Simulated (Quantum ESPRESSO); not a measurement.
**How uniaxial strain moves the moments of RbVF3**

How does uniaxial strain change the magnetic state of RbVF3?

Method: PBE; plane waves with GBRV 1.5 PBE potentials, no spin-orbit coupling, in Quantum ESPRESSO 7.5.

### 1. Set-up

Symmetry: Pm-3m, No. 221, cubic system. The conventional cell has a = 4.182 Å, b = 4.182 Å, c = 4.182 Å, α = 90.00°, β = 90.00°, γ = 90.00°. Nearest to Rb lie 12 F at 2.96 Å. Nearest to V lie 6 F at 2.09 Å. Nearest to F lie 2 V at 2.09 Å and 4 Rb at 2.96 Å. Farther neighbours and most contacts between anions are not listed.

As a file:

```cif
data_structure
_symmetry_space_group_name_H-M 'Pm-3m'
_symmetry_Int_Tables_number 221
_cell_length_a 4.1820
_cell_length_b 4.1820
_cell_length_c 4.1820
_cell_angle_alpha 90.000
_cell_angle_beta 90.000
_cell_angle_gamma 90.000
_cell_volume 73.14
loop_
_atom_site_label
_atom_site_type_symbol
_atom_site_symmetry_multiplicity
_atom_site_Wyckoff_symbol
_atom_site_fract_x
_atom_site_fract_y
_atom_site_fract_z
_atom_site_occupancy
Rb1 Rb 1 a 0.00000 0.00000 0.00000 1
V1 V 1 b 0.50000 0.50000 0.50000 1
F1 F 3 c 0.50000 0.50000 0.00000 1
```

The cell comes from the Crystallography Open Database.

### 2. Factor along z 0.94, ferro +

Lengths along Cartesian z scale by the factor. Atoms keep their fractional places. Seeded atoms are those given a starting moment.

Input file pw.in:

```
&CONTROL
  calculation = 'scf'
  prefix = 'pwscf'
  outdir = './tmp'
  pseudo_dir = './pseudo'
  disk_io = 'nowf'
  tprnfor = .true.
  tstress = .true.
/
&SYSTEM
  ibrav = 0
  celldm(1) = 8
  nat = 5
  ntyp = 3
  ecutwfc = 40
  ecutrho = 280
  nbnd = 32
  occupations = 'smearing'
  smearing = 'fd'
  degauss = 0.00734986
  nspin = 2
  starting_magnetization(1) = 0
  starting_magnetization(2) = 0.1538
  starting_magnetization(3) = 0
/
&ELECTRONS
  conv_thr = 1d-08
  electron_maxstep = 150
  mixing_beta = 0.3
/
ATOMIC_SPECIES
Rb     85.4678 rb_pbe_v1.uspp.F.UPF
V      50.9415 v_pbe_v1.4.uspp.F.UPF
F      18.9984 f_pbe_v1.4.uspp.F.UPF
CELL_PARAMETERS alat
   0.9878543316481    0.0000000000000    0.0000000000000
   0.0000000000000    0.9878543316481    0.0000000000000
   0.0000000000000    0.0000000000000    0.9285830717492
ATOMIC_POSITIONS crystal
Rb      0.0000000000    0.0000000000    0.0000000000
V       0.5000000000    0.5000000000    0.5000000000
F       0.5000000000    0.5000000000    0.0000000000
F       0.0000000000    0.5000000000    0.5000000000
F       0.5000000000    0.0000000000    0.5000000000
K_POINTS automatic
6 6 6 0 0 0
```

Launch:

```
> OMP_NUM_THREADS=1 mpirun -n 2 pw.x -nk 2 -in pw.in > pw.out
```

The program printed:

```text
Program PWSCF v.7.5 starts

     Message from routine setup:
     using ibrav=0 with symmetry is DISCOURAGED, use correct ibrav instead

     K-points division:     npool     =       2
     Subspace diagonalization in iterative solution of the eigenvalue problem:

     bravais-lattice index     =            0
     lattice parameter (alat)  =       8.0000  a.u.
     unit-cell volume          =     463.9557 (a.u.)^3
     number of atoms/cell      =            5
     number of atomic types    =            3
     number of electrons       =        43.00
     number of Kohn-Sham states=           32
     kinetic-energy cutoff     =      40.0000  Ry
     charge density cutoff     =     280.0000  Ry
     scf convergence threshold =      1.0E-08
     mixing beta               =       0.3000
     number of iterations used =            8  plain     mixing
     Exchange-correlation=  SLA  PW   PBX  PBC
                           (   1   4   3   4   0   0   0)

     celldm(1)=   8.000000  celldm(2)=   0.000000  celldm(3)=   0.000000
     celldm(4)=   0.000000  celldm(5)=   0.000000  celldm(6)=   0.000000

     crystal axes: (cart. coord. in units of alat)
               a(1) = (   0.987854   0.000000   0.000000 )
               a(2) = (   0.000000   0.987854   0.000000 )
               a(3) = (   0.000000   0.000000   0.928583 )

     reciprocal axes: (cart. coord. in units 2 pi/alat)
               b(1) = (  1.012295  0.000000  0.000000 )
               b(2) = (  0.000000  1.012295  0.000000 )
               b(3) = (  0.000000  0.000000  1.076910 )

     PseudoPot. # 1 for Rb read from file:
     rb_pbe_v1.uspp.F.UPF
     Pseudo is Ultrasoft + core correction, Zval =  9.0

     PseudoPot. # 2 for V  read from file:
     v_pbe_v1.4.uspp.F.UPF
     Pseudo is Ultrasoft + core correction, Zval = 13.0

     PseudoPot. # 3 for F  read from file:
     f_pbe_v1.4.uspp.F.UPF
     Pseudo is Ultrasoft, Zval =  7.0

     atomic species   valence    mass     pseudopotential
     Rb                9.00    85.46780     Rb( 1.00)
     V                13.00    50.94150     V ( 1.00)
     F                 7.00    18.99840     F ( 1.00)

     Starting magnetic structure
     atomic species   magnetization
     Rb              0.000
     V               0.154
     F               0.000

     16 Sym. Ops., with inversion, found

   Cartesian axes

     site n.     atom                  positions (alat units)
         1        Rb     tau(   1) = (   0.0000000   0.0000000   0.0000000  )
         2        V      tau(   2) = (   0.4939272   0.4939272   0.4642915  )
         3        F      tau(   3) = (   0.4939272   0.4939272   0.0000000  )
         4        F      tau(   4) = (   0.0000000   0.4939272   0.4642915  )
         5        F      tau(   5) = (   0.4939272   0.0000000   0.4642915  )

     number of k points=    40  Fermi-Dirac smearing, width (Ry)=  0.0073
                       cart. coord. in units 2pi/alat
        k(    1) = (   0.0000000   0.0000000   0.0000000), wk =   0.0046296
        k(    2) = (   0.0000000   0.0000000   0.1794849), wk =   0.0092593
        k(    3) = (   0.0000000   0.0000000   0.3589699), wk =   0.0092593
        k(    4) = (   0.0000000   0.0000000  -0.5384548), wk =   0.0046296
        k(    5) = (   0.0000000   0.1687158   0.0000000), wk =   0.0185185
        [... 35 further k-points ...]

     Dense  grid:    36691 G-vectors     FFT dimensions: (  45,  45,  40)

     Smooth grid:    15853 G-vectors     FFT dimensions: (  32,  32,  30)

     Check: negative core charge=   -0.000001
     Generating pointlists ...
     new r_m :   0.2796 (alat units)  2.2370 (a.u.) for type    1
     new r_m :   0.1915 (alat units)  1.5322 (a.u.) for type    2
     new r_m :   0.1915 (alat units)  1.5322 (a.u.) for type    3

     Initial potential from superposition of free atoms

     starting charge      42.4933, renormalised to      43.0000

     negative rho (up, down):  3.671E-02 3.676E-02
     Starting wfcs are   32 randomized atomic wfcs

     Self-consistent Calculation

     iteration #  1     ecut=    40.00 Ry     beta= 0.30
     Davidson diagonalization with overlap
     ethr =  1.00E-02,  avg # of iterations =  3.9

     Threshold (ethr) on eigenvalues was too large:
     Diagonalizing with lowered threshold

     Davidson diagonalization with overlap
     ethr =  6.57E-04,  avg # of iterations =  1.1

     negative rho (up, down):  3.645E-02 3.733E-02

     total energy              =    -344.49015088 Ry
     estimated scf accuracy    <       0.28304212 Ry

     total magnetization       =     2.98 Bohr mag/cell
     absolute magnetization    =     3.00 Bohr mag/cell

     iteration #  2     ecut=    40.00 Ry     beta= 0.30
     Davidson diagonalization with overlap
     ethr =  6.58E-04,  avg # of iterations =  2.1

     negative rho (up, down):  3.644E-02 3.813E-02

     total energy              =    -344.53450367 Ry
     estimated scf accuracy    <       0.04384545 Ry

     total magnetization       =     3.00 Bohr mag/cell
     absolute magnetization    =     3.03 Bohr mag/cell

     [... further iterations left out ...]

     iteration #  9     ecut=    40.00 Ry     beta= 0.30
     Davidson diagonalization with overlap
     ethr =  1.08E-09,  avg # of iterations =  2.0

     negative rho (up, down):  3.677E-02 4.000E-02

     total energy              =    -344.54919111 Ry
     estimated scf accuracy    <       0.00000003 Ry

     total magnetization       =     3.00 Bohr mag/cell
     absolute magnetization    =     3.05 Bohr mag/cell

     iteration # 10     ecut=    40.00 Ry     beta= 0.30
     Davidson diagonalization with overlap
     ethr =  6.76E-11,  avg # of iterations =  2.3

     negative rho (up, down):  3.677E-02 4.000E-02

     Magnetic moment per site  (integrated on atomic sphere of radius R)
     atom   1 (R=0.280)  charge=  7.2023  magn=  0.0056
     atom   2 (R=0.192)  charge=  9.9193  magn=  2.1140
     atom   3 (R=0.192)  charge=  6.5016  magn=  0.0471
     atom   4 (R=0.192)  charge=  6.4634  magn=  0.0249
     atom   5 (R=0.192)  charge=  6.4634  magn=  0.0249

     End of self-consistent calculation

     [... lines left out ...]
     the Fermi energy is    10.8805 ev

!    total energy              =    -344.54919125 Ry
     estimated scf accuracy    <          5.0E-09 Ry
     smearing contrib. (-TS)   =      -0.00053973 Ry
     internal energy E=F+TS    =    -344.54865152 Ry

     The total energy is F=E-TS. E is the sum of the following terms:
     one-electron contribution =    -158.99746370 Ry
     hartree contribution      =     102.69281028 Ry
     xc contribution           =     -61.40310874 Ry
     ewald contribution        =    -226.84088935 Ry

     total magnetization       =     3.00 Bohr mag/cell
     absolute magnetization    =     3.05 Bohr mag/cell

     convergence has been achieved in  10 iterations

     negative rho (up, down):  3.677E-02 4.000E-02

     Forces acting on atoms (cartesian axes, Ry/au):

     atom    1 type  1   force =     0.00000000    0.00000000    0.00000000
     atom    2 type  2   force =     0.00000000    0.00000000    0.00000000
     atom    3 type  3   force =     0.00000000    0.00000000    0.00000000
     atom    4 type  3   force =     0.00000000    0.00000000    0.00000000
     atom    5 type  3   force =     0.00000000    0.00000000    0.00000000

     Total force =     0.000000     Total SCF correction =     0.000000

     Computing stress (Cartesian axis) and pressure

     negative rho (up, down):  3.677E-02 4.000E-02
          total   stress  (Ry/bohr**3)                   (kbar)     P=       86.62
   0.00034201   0.00000000   0.00000000           50.31        0.00        0.00
   0.00000000   0.00034201   0.00000000            0.00       50.31        0.00
   0.00000000   0.00000000   0.00108248            0.00        0.00      159.24

=------------------------------------------------------------------------------=
   JOB DONE.
=------------------------------------------------------------------------------=
```

Wall time 24 s (2 MPI ranks of Intel Xeon 6975P-C (Granite Rapids), shared host); peak memory 0.37 GiB.

Spin moment in the atom's sphere by atom:

| atom | spin moment in the atom's sphere (μB) |
| --- | --- |
| Rb1 | 0.01 |
| V2 | 2.11 |
| F3 | 0.05 |
| F4 | 0.02 |
| F5 | 0.02 |

This step gave:

- smearing term TS: 0.007343 eV
- pressure: 8.662 GPa
- magnetization: 3 μB
- absolute magnetization: 3.046 μB
- final state: ferromagnetic

### 3. Factor along z 0.94, no spin polarisation

Changes to pw.in since step 2:

```diff
@@ -16,3 +16,3 @@
   ecutrho = 280
-  nbnd = 32
+  nbnd = 31
   occupations = 'smearing'
@@ -20,6 +20,2 @@
   degauss = 0.00734986
-  nspin = 2
-  starting_magnetization(1) = 0
-  starting_magnetization(2) = 0.1538
-  starting_magnetization(3) = 0
 /
```

The program printed:

```text
     [... lines left out ...]
Program PWSCF v.7.5 starts
     [... lines left out ...]
     number of atoms/cell      =            5
     [... lines left out ...]
     number of electrons       =        43.00
     number of Kohn-Sham states=           31
     kinetic-energy cutoff     =      40.0000  Ry
     charge density cutoff     =     280.0000  Ry
     scf convergence threshold =      1.0E-08
     [... lines left out ...]
     16 Sym. Ops., with inversion, found
     [... lines left out ...]
     number of k points=    40  Fermi-Dirac smearing, width (Ry)=  0.0073
     [... lines left out ...]
     iteration # 11     ecut=    40.00 Ry     beta= 0.30
     [... lines left out ...]
     the Fermi energy is    10.9340 ev
!    total energy              =    -344.45614921 Ry
     estimated scf accuracy    <          3.3E-09 Ry
     smearing contrib. (-TS)   =      -0.01508170 Ry
     [... lines left out ...]
     convergence has been achieved in  11 iterations
     [... lines left out ...]
     Total force =     0.000000     Total SCF correction =     0.000000
     [... lines left out ...]
          total   stress  (Ry/bohr**3)                   (kbar)     P=       45.79
     [... lines left out ...]
```

The job ended after 14 s (2 MPI ranks; peak memory 0.29 GiB).

Numbers from this step:

```yaml
smearing_term_ts: 0.2052 eV
pressure: 4.579 GPa
final_state: non-magnetic (no spin polarisation)
```

### 4. Factor along z 1.06, ferro +

Changes to pw.in since step 3:

```diff
@@ -16,3 +16,3 @@
   ecutrho = 280
-  nbnd = 31
+  nbnd = 32
   occupations = 'smearing'
@@ -20,2 +20,6 @@
   degauss = 0.00734986
+  nspin = 2
+  starting_magnetization(1) = 0
+  starting_magnetization(2) = 0.1538
+  starting_magnetization(3) = 0
 /
@@ -33,3 +37,3 @@
    0.0000000000000    0.9878543316481    0.0000000000000
-   0.0000000000000    0.0000000000000    0.9285830717492
+   0.0000000000000    0.0000000000000    1.0471255915470
 ATOMIC_POSITIONS crystal
```

The program printed:

```text
     [... lines left out ...]
Program PWSCF v.7.5 starts
     [... lines left out ...]
     number of atoms/cell      =            5
     [... lines left out ...]
     number of electrons       =        43.00
     number of Kohn-Sham states=           32
     kinetic-energy cutoff     =      40.0000  Ry
     charge density cutoff     =     280.0000  Ry
     scf convergence threshold =      1.0E-08
     [... lines left out ...]
     16 Sym. Ops., with inversion, found
     [... lines left out ...]
     number of k points=    40  Fermi-Dirac smearing, width (Ry)=  0.0073
     [... lines left out ...]
     iteration # 10     ecut=    40.00 Ry     beta= 0.30
     [... lines left out ...]
     Magnetic moment per site  (integrated on atomic sphere of radius R)
     atom   1 (R=0.288)  charge=  7.3004  magn=  0.0041
     atom   2 (R=0.204)  charge= 10.1844  magn=  2.2418
     atom   3 (R=0.204)  charge=  6.6528  magn=  0.0141
     atom   4 (R=0.204)  charge=  6.6801  magn=  0.0307
     atom   5 (R=0.204)  charge=  6.6801  magn=  0.0307
     [... lines left out ...]
     the Fermi energy is     8.9055 ev
!    total energy              =    -344.56427784 Ry
     estimated scf accuracy    <          1.5E-09 Ry
     smearing contrib. (-TS)   =      -0.00070236 Ry
     [... lines left out ...]
     total magnetization       =     3.00 Bohr mag/cell
     absolute magnetization    =     3.05 Bohr mag/cell
     convergence has been achieved in  10 iterations
     [... lines left out ...]
     Total force =     0.000000     Total SCF correction =     0.000000
     [... lines left out ...]
          total   stress  (Ry/bohr**3)                   (kbar)     P=      -13.01
     [... lines left out ...]
```

Run time: 27 s. Hardware: 2 MPI ranks; peak memory 0.39 GiB.

This step gave:

| Property | Result |
| --- | --- |
| smearing term TS | 0.009556 eV |
| pressure | -1.300 GPa |
| magnetization | 3 μB |
| absolute magnetization | 3.054 μB |
| final state | ferromagnetic |
| largest moment | 2.242 μB |

### 5. An input with a fault

As a test, an input with a fault in it is run.

Changes to pw.in since step 4:

```diff
@@ -11,3 +11,2 @@
   ibrav = 0
-  celldm(1) = 8
   nat = 5
@@ -27,3 +26,3 @@
   conv_thr = 1d-08
-  electron_maxstep = 150
+  electron_maxstep = 75
   mixing_beta = 0.3
@@ -34,6 +33,6 @@
 F      18.9984 f_pbe_v1.4.uspp.F.UPF
-CELL_PARAMETERS alat
-   0.9878543316481    0.0000000000000    0.0000000000000
-   0.0000000000000    0.9878543316481    0.0000000000000
-   0.0000000000000    0.0000000000000    1.0471255915470
+CELL_PARAMETERS angstrom
+   4.1820000000    0.0000000000    0.0000000000
+   0.0000000000    4.1820000000    0.0000000000
+   0.0000000000    0.0000000000    4.1820000000
 ATOMIC_POSITIONS crystal
@@ -46 +45,3 @@
 6 6 6 0 0 0
+HUBBARD {ortho-atomic}
+U Rb-6f 5.0
```

The program printed:

```text
     [... lines left out ...]
Program PWSCF v.7.5 starts
     [... lines left out ...]
     Error in routine determine_hubbard_occ (1):
     Mismatch between the requested and available manifolds
 %%%%%%%%%%%%%%%%%%%%%%%%%%%%%%%%%%%%%%%%%%%%%%%%%%%%%%%%%%%%%%%%%%%%%%%%%%%%%%
     stopping ...
```

It took 0.72 s on 2 MPI ranks; peak memory 0.04 GiB.

The input was rejected at the start.

The program's message: “determine_hubbard_occ (1): Mismatch between the requested and available manifolds”

The fault put into the input: a U on a shell that the file lacks.

### 6. The series

The runs not shown differ from these in the moved quantity alone.

States, by row:

| c axis | ferro + | no spin polarisation |
| --- | --- | --- |
| 0.94 | ferromagnetic | non-magnetic |
| 0.97 | ferromagnetic | non-magnetic |
| 1 | ferromagnetic | non-magnetic |
| 1.03 | ferromagnetic | non-magnetic |
| 1.06 | ferromagnetic | non-magnetic |

The largest site moment, ferro + by c axis:

| c axis (factor) | largest site moment, ferro + (μB) |
| --- | --- |
| 0.9400 | 2.11 |
| 0.9700 | 2.18 |
| 1.0000 | 2.23 |
| 1.0300 | 2.24 |
| 1.0600 | 2.24 |

Table of energy less that of the parallel start, no spin polarisation by c axis:

| c axis (factor) | energy less that of the parallel start, no spin polarisation (meV a seeded atom) |
| --- | --- |
| 0.9400 | 1266 |
| 0.9700 | 1346 |
| 1.0000 | 1401 |
| 1.0300 | 1436 |
| 1.0600 | 1459 |

The energy over the lowest by c axis; values in meV an atom:

| c axis (factor) | ferro + | no spin polarisation |
| --- | --- | --- |
| 0.9400 | 49.2 | 302 |
| 0.9700 | 16.0 | 285 |
| 1.0000 | 1.31 | 281 |
| 1.0300 | 0 | 287 |
| 1.0600 | 8.13 | 300 |

### 7. Summary of results

- moment, parallel start: 2.11 to 2.24 μB
- states met from these starts: ferromagnetic

What this shows: The moment of the parallel start goes from 2.11 μB at 0.94 to 2.24 μB at 1.06. The net moment of the cell goes from 3 to 3 μB. The radius of the spheres follows the nearest distance, so part of the change of the site moments is the spheres'. Only a parallel start was run beside the spinless one, so opposed or spiral orders, which may lie lower, are not probed. Energies are free energies at an electronic temperature of 1160 K, which lowers moments and differences where the moments are itinerant. No Hubbard term acts here. In such compounds local and semilocal functionals without one often delocalise the d electrons, and can shrink or lose moments and miss the size, sign and order of the couplings.

[Logs and program files are shortened in this print: banners, set-up blocks, solver, clock and traceback lines can be left out without a mark of their own.]

[Logs are printed without paths, hosts, clocks, repeated set-up lines and the standing remarks that a program may print on its own settings, such as how far it seeks lower states.]

[Hosts, paths, dates, database ids (printed as entryN), source tags and the programs' standing remarks are cut or masked in the printed files.]

[Where a cell is said to come from a database of computed structures, the database is the Materials Project.]
